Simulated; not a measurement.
# Ba2TbSbO6: spectral function in the small cell's zone

Aim: the bands of Ba2TbSbO6 unfolded onto the small cell's zone, to see what the superstructure does to them. Spin–orbit coupling is left out of the bands unless a step names it.

Method: DFT, LDA+U, plane-wave PAW, default files, scalar-relativistic, in the first sound run; inputs show where later runs differ.

This is a report of a sequence of runs, with most program output left out.

In doubt: a part-filled 4f shell, where there is one, can sit in one of many states, so energies may not be the lowest and differences between runs may mislead.

### 1. Set-up

The structure is cubic, space group Fm-3m (No. 225). Conventional cell: a = 8.452 Å, b = 8.452 Å, c = 8.452 Å, α = 90.00°, β = 90.00°, γ = 90.00°. Tb has 6 O at 2.24 Å nearest. Ba has 12 O at 2.99 Å nearest. Sb has 6 O at 1.99 Å nearest. Nearest to O lie 1 Sb at 1.99 Å and 1 Tb at 2.24 Å and 4 Ba at 2.99 Å. Farther neighbours and most contacts between anions are not listed.

### 2. Effective bands

The supercell folds the bands of 2 small cells together. Projecting each state on the small cell's wave vectors undoes that and gives the initial-state part of what angle-resolved photoemission maps, without matrix elements.

input.yaml

```yaml
crystal:
  lattice:
    - [0.0, 4.226, 4.226]
    - [4.226, 0.0, 4.226]
    - [4.226, 4.226, 0.0]
  atoms:
    - { symbol: Tb, position: [0.5, 0.5, 0.5], spin: 6.0 }
    - { symbol: Ba, position: [0.75, 0.75, 0.75] }
    - { symbol: Ba, position: [0.25, 0.25, 0.25] }
    - { symbol: Sb, position: [0.0, 0.0, 0.0] }
    - { symbol: O, position: [0.765, 0.765, 0.235] }
    - { symbol: O, position: [0.235, 0.235, 0.765] }
    - { symbol: O, position: [0.765, 0.235, 0.765] }
    - { symbol: O, position: [0.235, 0.765, 0.765] }
    - { symbol: O, position: [0.235, 0.765, 0.235] }
    - { symbol: O, position: [0.765, 0.235, 0.235] }
magnetization:
  spin_polarized: true
kpoints:
  mp_grid: { grid: [6, 6, 6] }
  band_path:
    path:
      - [[0.0, 0.0, 0.0], [0.5, 0.0, 0.5], [0.625, 0.25, 0.625]]
      - [[0.375, 0.375, 0.75], [0.0, 0.0, 0.0], [0.5, 0.5, 0.5], [0.5, 0.25, 0.75], [0.5, 0.0, 0.5]]
    npoints: 8
scf:
  occupations: { method: fermi_dirac, width: 0.02 }
  n_extra_bands: 10
hamiltonian:
  xc: lda
  pseudopotentials: { kind: paw }
  hubbard: [{ species: Tb, l: f, u_eff: 6 }]
output:
  forces: true
  stress: true
  dos:
    projected: true
    de: 0.05
    e_range: [-30, 12]
    nscf_kmesh: { grid: [8, 8, 8] }
  fatbands: true
  eigenstates:
    kpoints:
      - [0.0, 0.0, 0.0]
      - [0.0625, 0.0, 0.0625]
      - [0.125, 0.0, 0.125]
      - [0.1875, 0.0, 0.1875]
      - [0.25, 0.0, 0.25]
      - [0.3125, 0.0, 0.3125]
      # [... 45 more points ...]
      - [-0.375, -0.375, 0.0]
      - [-0.4375, -0.4375, 0.0]
    e_range: [-12.0, 8.0]
    unfold: { supercell_matrix: [[0, 1, 1], [1, 0, 1], [1, 1, 0]] }
```

Launch:

```console
$ dft run input.yaml --threads 4 --pin off --max-ram 10240MiB --backend cpu --events-out ev --progress --plain --runs-dir out
```

Elapsed: 39 s, on 4 threads of Intel Xeon Platinum 8488C (Sapphire Rapids), shared host; peak memory 1.1 GiB; 2.4 min of CPU time.

This step gave:

```yaml
free_energy: -30972.1061 eV
fermi_energy: 11.55 eV
magnetization: 6.000 μB
absolute_magnetization: 6.050 μB
symmetry_operations: 48
pressure: -4.655 GPa
gap_on_the_k_mesh: 3.823 eV
zero_of_energy: valence-band maximum
share_of_occupied_states_in_no_projected_shell: 0.0091 of the occupied states in the window
gap_on_the_path: 3.823 eV
least_direct_gap_on_the_path: 3.823 eV
valence_top_on_path: 0 eV
```

A(k,E), total, spin up over k along the path and E. Zero: valence-band maximum.

Ten even steps from '0' (0.03 eV⁻¹) to '9' (4.30 eV⁻¹), each cell a mean:
```
126532211136211442101223212331
783000000013777622211211001100
421111011100243100000000100111
100000000000010000000000000000
000000000000000000000000000000
000000000000000000000000000000
000000000000000000000000000000
000000000000000000010000000000
321001122222232234566531046432
997656544556899665322356632454
248987754577524854433456753444
111234346432111145799755478766
211122233321111001111111121233
433443233322344211222212322223
223222322234322454212333212222
566555555566655666555565555555
222222222222222211222222222222
000000000000000000000000000000
000001111111000101100111100111
000000000000000000000000000000
000000000000000000000000000000
000000000000000000000000000000
```
Columns: k along the path (Å⁻¹) from 0 to 5.62 (not evenly spaced); rows upwards: E (eV) from -9.76 to 6.08.

A(k,E), total, spin dn over k along the path and E. Zero: valence-band maximum.

Values in eV⁻¹, 12 rows by 16 columns, each cell a mean:
```
3.69 3.59 2.27 2.08 2.02 2.48 3.87 3.55 3.63 2.78 2.37 2.70 2.30 2.32 2.77 2.15
1.51 0.67 0.59 0.55 0.60 0.53 0.95 1.61 0.59 0.51 0.63 0.57 0.52 0.62 0.60 0.59
0.16 0.11 0.10 0.09 0.10 0.09 0.13 0.17 0.11 0.09 0.11 0.10 0.09 0.11 0.10 0.10
0.13 0.10 0.09 0.10 0.11 0.10 0.12 0.13 0.11 0.12 0.15 0.13 0.10 0.13 0.14 0.11
0.85 0.48 0.38 0.71 0.88 0.79 0.75 0.90 0.85 1.43 1.89 1.58 0.66 1.11 1.64 0.98
3.54 3.88 3.63 3.14 2.47 3.17 3.63 3.49 3.40 2.35 1.56 2.11 3.18 2.59 1.89 2.35
0.62 0.73 1.17 1.46 1.92 1.30 0.69 0.61 0.93 1.69 2.38 1.91 1.48 1.82 2.19 2.05
1.18 1.15 1.15 0.99 1.16 0.99 1.09 1.19 0.94 0.84 0.71 0.80 0.95 0.91 0.76 1.06
0.10 0.14 0.11 0.19 0.10 0.22 0.17 0.09 0.29 0.24 0.08 0.16 0.21 0.09 0.12 0.11
0.07 0.10 0.09 0.13 0.09 0.20 0.14 0.07 0.26 0.28 0.08 0.19 0.20 0.08 0.11 0.10
0.26 0.26 0.29 0.27 0.31 0.19 0.20 0.26 0.11 0.16 0.36 0.25 0.20 0.33 0.33 0.32
0.03 0.02 0.03 0.02 0.03 0.02 0.02 0.03 0.02 0.02 0.03 0.02 0.02 0.03 0.03 0.03
```
Columns: k along the path (Å⁻¹) from 0 to 5.62 (not evenly spaced); rows upwards: E (eV) from -9.76 to 6.08.

The electronic bands at the labelled points (eV, zero at the valence-band maximum; # counts the bands kept):

| point | up #28 | up #29 | up #30 | up #31 | down #22 | down #23 | down #24 | down #25 |
| --- | --- | --- | --- | --- | --- | --- | --- | --- |
| Γ | -0.46 | 0.00 | 0.00 | 0.00 | -0.62 | 0.00 | 0.00 | 0.00 |
| halfway | -0.67 | -0.42 | -0.42 | -0.02 | -0.81 | -0.45 | -0.45 | -0.03 |
| X | -1.06 | -0.77 | -0.77 | -0.05 | -0.82 | -0.81 | -0.81 | -0.05 |
| halfway | -1.02 | -0.86 | -0.77 | -0.08 | -0.90 | -0.82 | -0.81 | -0.09 |
| U | -0.84 | -0.84 | -0.72 | -0.18 | -0.85 | -0.82 | -0.77 | -0.19 |
| jump to K | -0.84 | -0.84 | -0.72 | -0.18 | -0.85 | -0.82 | -0.77 | -0.19 |
| halfway | -0.67 | -0.32 | -0.23 | -0.19 | -0.72 | -0.38 | -0.32 | -0.21 |
| Γ | -0.46 | 0.00 | 0.00 | 0.00 | -0.62 | 0.00 | 0.00 | 0.00 |
| halfway | -0.54 | -0.21 | -0.21 | -0.12 | -0.65 | -0.27 | -0.27 | -0.15 |
| L | -0.71 | -0.30 | -0.27 | -0.27 | -0.71 | -0.45 | -0.45 | -0.40 |
| halfway | -0.72 | -0.71 | -0.37 | -0.35 | -0.79 | -0.76 | -0.41 | -0.41 |
| W | -1.06 | -0.95 | -0.38 | -0.38 | -1.10 | -0.81 | -0.38 | -0.38 |
| halfway | -0.87 | -0.86 | -0.81 | -0.12 | -0.91 | -0.81 | -0.80 | -0.13 |
| X | -1.06 | -0.77 | -0.77 | -0.05 | -0.82 | -0.81 | -0.81 | -0.05 |

Of the projections kept (Tb s, Tb d, Tb f, Ba s, Ba p, Sb s, Sb p, O s, O p, not projected), the largest for each band there; the rest of the weight can lie on other orbitals:

| point | up #28 | up #29 | up #30 | up #31 | down #22 | down #23 | down #24 | down #25 |
| --- | --- | --- | --- | --- | --- | --- | --- | --- |
| Γ | O p 0.96 | O p 0.99 | O p 0.99 | O p 0.99 | O p 0.93 | O p 0.99 | O p 0.99 | O p 0.99 |
| X | O p 0.94 | O p 0.94 | O p 0.94 | O p 0.98 | Tb f 1.00 | O p 0.93 | O p 0.93 | O p 0.98 |
| U | O p 0.91 | O p 0.90 | O p 0.95 | O p 0.97 | Tb f 0.52 | O p 0.93 | O p 0.48 | O p 0.97 |
| K | O p 0.91 | O p 0.90 | O p 0.95 | O p 0.97 | Tb f 0.52 | O p 0.93 | O p 0.48 | O p 0.97 |
| Γ | O p 0.96 | O p 0.99 | O p 0.99 | O p 0.99 | O p 0.93 | O p 0.99 | O p 0.99 | O p 0.99 |
| L | O p 0.98 | O p 0.98 | O p 0.97 | O p 0.97 | O p 0.98 | O p 0.94 | O p 0.94 | O p 0.97 |

Peaks of A(k,E) at the labelled points: for each region the eleven nearest the zero at most, each over 6 % of that point's highest, and the highest may be left out; weight and spread sum the levels within three half widths or 0.3 eV, so near peaks share levels. Peaks of the spectral function:

| point | weight on | E (eV) | A (1/eV) | weight near the peak | rms spread of levels (eV) |
| --- | --- | --- | --- | --- | --- |
| Γ | total | -7.7 | 1.35 | 0.813 | 0.024 |
| Γ | total | -5.36 | 3.742 | 3.123 | 0.126 |
| Γ | total | -4.24 | 1.424 | 0.499 | 0 |
| Γ | total | -3.42 | 6.847 | 4.179 | 0.018 |
| Γ | total | -2.08 | 1.684 | 0.732 | 0.076 |
| Γ | total | -0.98 | 10.74 | 11.62 | 0.234 |
| Γ | total | -0.6 | 9.533 | 11.76 | 0.248 |
| Γ | total | 3.9 | 2.555 | 1.188 | 0.048 |
| Γ | total | 4.62 | 7.708 | 7.653 | 0.249 |
| Γ | total | 5.12 | 8.728 | 11.74 | 0.339 |
| Γ | total | 5.38 | 8.728 | 7.76 | 0.157 |
| X | total | -7.56 | 1.598 | 0.959 | 0.017 |
| X | total | -5.24 | 3.512 | 3.063 | 0.144 |
| X | total | -4.22 | 1.545 | 1.803 | 0.274 |
| X | total | -3.56 | 5.256 | 3.701 | 0.131 |
| X | total | -2.16 | 3.681 | 2.869 | 0.25 |
| X | total | -1.22 | 11.56 | 11.57 | 0.255 |
| X | total | 4.22 | 1.554 | 0.972 | 0.096 |
| X | total | 5.38 | 3.99 | 3.692 | 0.26 |
| M | total | -7.56 | 1.726 | 1.041 | 0.017 |
| M | total | -5.24 | 3.378 | 2.937 | 0.145 |
| M | total | -4.22 | 1.479 | 1.197 | 0.301 |
| M | total | -3.26 | 5.177 | 4.299 | 0.167 |
| M | total | -2 | 8.447 | 6.674 | 0.186 |
| M | total | -0.8 | 6.411 | 4.849 | 0.171 |
| M | total | -0.06 | 3.633 | 1.905 | 0.002 |
| M | total | 4.22 | 1.597 | 1.028 | 0.096 |
| M | total | 5.36 | 3.802 | 3.308 | 0.208 |
| R | total | -7.7 | 1.93 | 1.187 | 0.024 |
| R | total | -5.24 | 3.468 | 2.877 | 0.126 |
| R | total | -4.24 | 1.28 | 0.501 | 0 |
| R | total | -3.42 | 3.334 | 1.821 | 0.018 |
| R | total | -2.04 | 13.5 | 9.268 | 0.073 |
| R | total | 0 | 9.446 | 6.04 | 0.103 |
| R | total | 3.88 | 1.423 | 0.812 | 0.048 |
| R | total | 5.1 | 4.564 | 4.256 | 0.176 |
| R | total | 5.4 | 4.078 | 4.24 | 0.172 |

Edge weights, by row:

| state (among the solved points) | E (eV) | k1 | k2 | k3 | weight |
| --- | --- | --- | --- | --- | --- |
| valence top | 0 | 0.5 | 0.5 | 0.5 | 0.952 |
| valence top | 0 | 0 | 0 | 0 | 0.048 |
| conduction bottom | 3.823 | 0 | 0 | 0 | 0.597 |
| conduction bottom | 3.823 | 0.5 | 0.5 | 0.5 | 0.403 |

The DOS has structure finer than the step of the table below, so its rows give means over 1 eV, whole bins alone (the curve runs from -28.0 to 5.37 eV). Peaks (eV: height): total -27.8: 40, -27.6: 60, -25.1: 36.8, -10.2: 35.1; O 2p -1.9: 18.5, -1.6: 14.8, -1.4: 11.2, -0.8: 15.0; Ba 5p -10.2: 33.2; Tb 4f -5.4: 17.0, -5.2: 27.1, -0.8: 7.53, 5.2: 17.9; Tb 5d -25.1: 1.34, -17.4: 0.490, -16.1: 0.746, -1.9: 1.32.

* holds the states left over by the projection beside any projected weight of its own, shared among the starred shells. DOS against E, zero at the valence-band maximum; means over each step; 7 of 16 lines; values in states/eV/cell:

| E (eV) | total | O 2p | Ba 5p | Tb 4f | Tb 5d | Sb 5p | O 2s |
| --- | --- | --- | --- | --- | --- | --- | --- |
| -26 | 0 | 0 | 0 | 0 | 0 | 0 | 0 |
| -25 | 4.00 | 0.0204 | 4.1e-4 | 9.3e-4 | 0.143 | 0.0329 | 0.00340 |
| -24 | 0 | 0 | 0 | 0 | 0 | 0 | 0 |
| -23 | 0 | 0 | 0 | 0 | 0 | 0 | 0 |
| -22 | 0 | 0 | 0 | 0 | 0 | 0 | 0 |
| -21 | 3.00 | 0.0565 | 0.00342 | 0.00254 | 0.00172 | 0.0142 | 0.209 |
| -20 | 0 | 0 | 0 | 0 | 0 | 0 | 0 |
| -19 | 3.00 | 0.0591 | 0.00773 | 0.00256 | 0.00569 | 0.0322 | 0.467 |
| -18 | 0.266 | 0.0118 | 0.00275 | 2.1e-4 | 0.0314 | 4.7e-4 | 0.154 |
| -17 | 1.73 | 0.0891 | 0.0153 | 0.00203 | 0.123 | 0.00607 | 0.947 |
| -16 | 5.69 | 0.0653 | 0.0501 | 0.0114 | 0.257 | 0.669 | 4.16 |
| -15 | 4.30 | 0.0288 | 0.0266 | 0.0186 | 0.0949 | 0.0874 | 3.57 |
| -14 | 0.0114 | 6.2e-5 | 6.6e-5 | 4.7e-5 | 1.3e-5 | 1.7e-5 | 0.00947 |
| -13 | 0 | 0 | 0 | 0 | 0 | 0 | 0 |
| -12 | 0 | 0 | 0 | 0 | 0 | 0 | 0 |
| -11 | 1.20 | 0.0536 | 1.08 | 0.00125 | 0.0453 | 7.2e-4 | 0.0125 |
| -10 | 10.8 | 0.249 | 10.2 | 0.0134 | 0.111 | 0.0173 | 0.170 |
| -9 | 0 | 0 | 0 | 0 | 0 | 0 | 0 |
| -8 | 0.124 | 0.0579 | 0 | 0.00185 | 0.00246 | 1.3e-4 | 0.0171 |
| -7 | 1.88 | 0.829 | 0 | 0.0539 | 0.0417 | 0.00332 | 0.300 |
| -6 | 0.416 | 0.0190 | 0 | 0.385 | 4.8e-4 | 0.00677 | 0.00104 |
| -5 | 5.87 | 0.342 | 0 | 5.34 | 0.0160 | 0.0803 | 0.0278 |
| -4 | 6.41 | 3.75 | 0 | 1.12 | 0.231 | 0.855 | 0.213 |
| -3 | 1.92 | 1.45 | 0 | 0.0190 | 0.186 | 0.0478 | 0.0217 |
| -2 | 10.1 | 8.49 | 0 | 0.0378 | 0.720 | 0.0169 | 0.0533 |
| -1 | 13.5 | 11.4 | 0 | 1.10 | 0.238 | 0.0317 | 0.0438 |
| 0 | 3.82 | 3.68 | 0 | 0.0188 | 0.0144 | 0.00574 | 0.00408 |
| 1 | 0 | 0 | 0 | 0 | 0 | 0 | 0 |
| 2 | 0 | 0 | 0 | 0 | 0 | 0 | 0 |
| 3 | 0 | 0 | 0 | 0 | 0 | 0 | 0 |
| 4 | 0.352 | 0.0908 | 0 | 0.0297 | 0.0286 | 9.9e-4 | 0.0563 |

Simulated valence spectra by photon energy, shown to 13 eV, since a deeper line would dwarf them at some energies; the 100 % can be that line's tail at the edge; this run's widths, added to any smearing of the DOS itself: Gaussian 0.2 eV, Lorentzian 0.2 eV. Table of intensity by binding energy, zero at the valence-band maximum; values in % of the maximum within 13 eV:

| binding energy (eV) | 21.2 eV | 60 eV | 1486.7 eV | 2984.3 eV | 5950 eV |
| --- | --- | --- | --- | --- | --- |
| -1 | 1.75 | 1.66 | 0.278 | 0.134 | 0.0661 |
| 0 | 25.3 | 23.0 | 1.65 | 0.707 | 0.281 |
| 1 | 96.9 | 92.2 | 16.0 | 6.64 | 2.41 |
| 2 | 80.0 | 69.0 | 5.60 | 3.29 | 1.80 |
| 3 | 12.9 | 11.1 | 1.77 | 1.02 | 0.588 |
| 4 | 29.0 | 29.4 | 12.8 | 6.19 | 3.03 |
| 5 | 4.33 | 22.8 | 36.3 | 13.9 | 4.24 |
| 6 | 1.10 | 3.43 | 4.74 | 1.93 | 0.717 |
| 7 | 5.99 | 6.85 | 3.37 | 2.71 | 2.45 |
| 8 | 0.761 | 1.06 | 0.863 | 0.718 | 0.627 |
| 9 | 0.250 | 0.693 | 1.22 | 1.32 | 1.26 |
| 10 | - | 9.77 | 30.8 | 37.3 | 37.3 |
| 11 | - | 1.56 | 4.09 | 4.87 | 4.83 |
| 12 | - | 0.439 | 0.739 | 0.809 | 0.773 |

Maxima picked by a test of local sharpness, so broad peaks and shoulders can be missing; peaks within 0.45 eV of a curve's cut are left out. Valence peaks, by row, the first 40 of 52 rows:

| photon energy (eV) | binding energy (eV) | height (% of the maximum within 13 eV) | main shell | its share (%) |
| --- | --- | --- | --- | --- |
| 21.2 | 7.258 | 11.64 | O 2p | 93.77 |
| 21.2 | 5.308 | 7.619 | Tb 4f | 49.55 |
| 21.2 | 4.258 | 31.33 | O 2p | 84.28 |
| 21.2 | 3.708 | 30.78 | O 2p | 89.19 |
| 21.2 | 1.808 | 94.4 | O 2p | 90.96 |
| 21.2 | 0.9079 | 100 | O 2p | 96.01 |
| 60 | 25.11 | 7.234 | Ba 5s | 59.75 |
| 60 | 20.66 | 14.86 | Tb 5p | 81.4 |
| 60 | 19.16 | 14.44 | Tb 5p | 70.16 |
| 60 | 17.36 | 8.138 | O 2s | 69.42 |
| 60 | 16.01 | 17.29 | O 2s | 86.15 |
| 60 | 14.96 | 18.2 | O 2s | 73.27 |
| 60 | 10.26 | 26.53 | Ba 5p | 81.52 |
| 60 | 7.258 | 12.77 | O 2p | 77.32 |
| 60 | 5.258 | 59.34 | Tb 4f | 94.69 |
| 60 | 4.258 | 38.02 | O 2p | 62.82 |
| 60 | 3.758 | 28.23 | O 2p | 87.39 |
| 60 | 1.858 | 81.1 | O 2p | 95.72 |
| 60 | 0.8579 | 100 | O 2p | 86.47 |
| 1487 | 25.11 | 35.99 | Ba 5s | 95.53 |
| 1487 | 20.66 | 35.39 | Tb 5p | 95.1 |
| 1487 | 19.16 | 31.54 | Tb 5p | 89.4 |
| 1487 | 17.36 | 8.934 | O 2s | 60.24 |
| 1487 | 16.01 | 18.21 | O 2s | 77.95 |
| 1487 | 14.96 | 16.98 | O 2s | 74.82 |
| 1487 | 10.26 | 82.38 | Ba 5p | 97.63 |
| 1487 | 7.258 | 5.714 | Sb 5s | 36.67 |
| 1487 | 5.258 | 100 | Tb 4f | 99.42 |
| 1487 | 4.258 | 26.14 | Tb 4f | 88.28 |
| 1487 | 1.808 | 6.529 | O 2p | 39.51 |
| 1487 | 0.8079 | 26.61 | Tb 4f | 85.14 |
| 2984 | 25.11 | 47.72 | Ba 5s | 97.12 |
| 2984 | 20.66 | 46.36 | Tb 5p | 97.22 |
| 2984 | 19.16 | 40.29 | Tb 5p | 93.75 |
| 2984 | 17.36 | 8.205 | O 2s | 46.46 |
| 2984 | 16.01 | 14.64 | O 2s | 68.67 |
| 2984 | 14.96 | 13.57 | O 2s | 66.32 |
| 2984 | 10.26 | 100 | Ba 5p | 98.61 |
| 2984 | 7.258 | 4.882 | Sb 5s | 57.41 |
| 2984 | 5.258 | 37.91 | Tb 4f | 98.64 |

The intensity, O K has structure finer than the step of the table below, so its rows give means over 1 eV, whole bins alone (the curve runs from -28.0 to 1.47 eV). Peaks (eV: height): -3.9: 28.7, -0.9: 100.0.

Shapes are the site's partial DOS without matrix elements, which overweights lines from ligand s bands. Table of intensity, O K by emission energy less the core level's binding energy, zero at the valence-band maximum; means over each step:

emission energy less the core level's binding energy (eV), intensity, O K (% of the unpolarised maximum) and a bar:
```
      -27        0.1 
      -26        0.0 
      -25        0.2 
      -24        0.0 
      -23        0.0 
      -22        0.0 
      -21        0.4 
      -20        0.2 
      -19        0.5 
      -18        0.3 
      -17        0.6 
      -16        0.5 
      -15        0.3 
      -14        0.1 
      -13        0.1 
      -12        0.1 
      -11        0.9 
      -10        1.8 #
       -9        0.3 
       -8        1.9 #
       -7        5.8 ##
       -6        1.2 
       -5        6.1 ##
       -4       26.0 ########
       -3       17.8 ######
       -2       68.2 ######################
       -1       92.1 ##############################
        0       34.1 ###########
```

Sums over each group's atoms; left-over states aren't shared out by site. Site centres, by row:

| group | element | shell | occupied states | centre of occupied part (eV) | centre up to the window's top (eV) |
| --- | --- | --- | --- | --- | --- |
| Tb1 | Tb | 6s | 0.4679 | -11.84 | -9.845 |
| Tb1 | Tb | 5p | 5.79 | -19.42 | -19.42 |
| Tb1 | Tb | 5d | 2.265 | -7.574 | -5.371 |
| Tb1 | Tb | 4f | 8.13 | -4.583 | -1.33 |
| Ba2 | Ba | 5s | 3.679 | -25.12 | -25.12 |
| Ba2 | Ba | 6s | 0.6944 | -10.17 | -8.549 |
| Ba2 | Ba | 5p | 11.37 | -10.35 | -10.35 |
| Ba2 | Ba | 6p | 0.4745 | -2.072 | -1.893 |
| Sb4 | Sb | 5s | 1.031 | -10.89 | -5.504 |
| Sb4 | Sb | 5p | 1.908 | -9.513 | -9.058 |
| Sb4 | Sb | 4d | 9.996 | -27.52 | -27.52 |
| O5 | O | 2s | 10.44 | -15.28 | -14.74 |
| O5 | O | 2p | 30.75 | -2.156 | -1.999 |

The spectra weight each projected shell by its atomic cross section (Dirac–Hartree–Slater) and angular factor, for unpolarised light with the analyser at 45° from the beam. Broadening, on top of any smearing of the DOS itself: a Gaussian of 0.2 eV and a Lorentzian of 0.2 eV plus 0 times the binding energy (full widths), Fermi edge at 77 K. Curves are cut 10 eV under the photon energy, above any shell that the free atom's threshold puts out of reach, or at the lower edge of the window: 9.2 eV at 21.2 eV, 28.1 eV at 60 eV, 28.1 eV at 1486.7 eV, 28.1 eV at 2984.3 eV and 28.1 eV at 5950 eV. A star in tables and legends marks shells that hold the states left over by the projection (0.9 % of the filled ones), a stand-in for orbitals that the files don't project on. Dipole terms alone, which is rough above 3 keV; no background, satellites or final-state effects.

How the area divides among the shells (%):

| shell | 21.2 eV | 60 eV | 1486.7 eV | 2984.3 eV | 5950 eV |
| --- | --- | --- | --- | --- | --- |
| Tb 5p | 0.0 | 1.6 | 9.3 | 16.0 | 23.0 |
| Tb 5d | 4.2 | 0.3 | 1.1 | 1.3 | 1.1 |
| Tb 4f | 1.3 | 6.5 | 23.6 | 11.4 | 4.4 |
| Ba 5s | 0.0 | 0.3 | 4.4 | 7.6 | 12.4 |
| Ba 5p | 0.0 | 1.8 | 13.7 | 21.5 | 28.3 |
| Sb 5s | 0.0 | 0.1 | 0.6 | 1.1 | 1.7 |
| Sb 5p | 1.0 | 0.1 | 0.8 | 1.3 | 1.6 |
| Sb 4d | 0.0 | 55.0 | 35.7 | 30.9 | 20.3 |
| O 2s | 0.0 | 4.3 | 8.2 | 7.5 | 6.1 |
| O 2p | 92.0 | 30.0 | 2.0 | 1.0 | 0.4 |

States with weight above 0.08 nearest the zero at Γ of the zone, within the window kept, -7.7 to 6.1 eV (levels that the program groups as degenerate share a row):

| E (eV) | weight, total | spin |
| --- | --- | --- |
| -2.09 | 0.25 | down |
| -2.02 | 0.12 | up |
| -1.99 | 0.12 | down |
| -1.04 | 2.87 | down |
| -0.95 | 2.81 | up |
| -0.82 | 0.50 | down |
| -0.62 | 2.77 | down |
| -0.46 | 2.67 | up |
| 0.00 | 0.14 | down |
| 0.00 | 0.14 | up |

States with weight above 0.08 nearest the zero at R of the zone, within the window kept, -7.7 to 6.1 eV (levels that the program groups as degenerate share a row):

| E (eV) | weight, total | spin |
| --- | --- | --- |
| -2.09 | 1.75 | down |
| -2.02 | 2.88 | up |
| -1.99 | 2.88 | down |
| -1.04 | 0.13 | down |
| -0.95 | 0.19 | up |
| -0.82 | 0.50 | down |
| -0.62 | 0.23 | down |
| -0.46 | 0.33 | up |
| 0.00 | 2.86 | down |
| 0.00 | 2.86 | up |

At this lattice the functional leaves a pressure of -4.7 GPa, which narrows the bands against the functional's own equilibrium.

(Part 1 of 2 ends here.)

[Logs are printed without paths, hosts, clocks, repeated set-up lines and the standing remarks that a program may print on its own settings, such as how far it seeks lower states.]

[Hosts, paths, dates, database ids (printed as entryN), source tags and the programs' standing remarks are cut or masked in the printed files.]

[Maps of the electrostatic potential energy from the program leave out the sawtooth potential of an applied field or a dipole correction, so their vacuum need not be flat; work functions include it.]
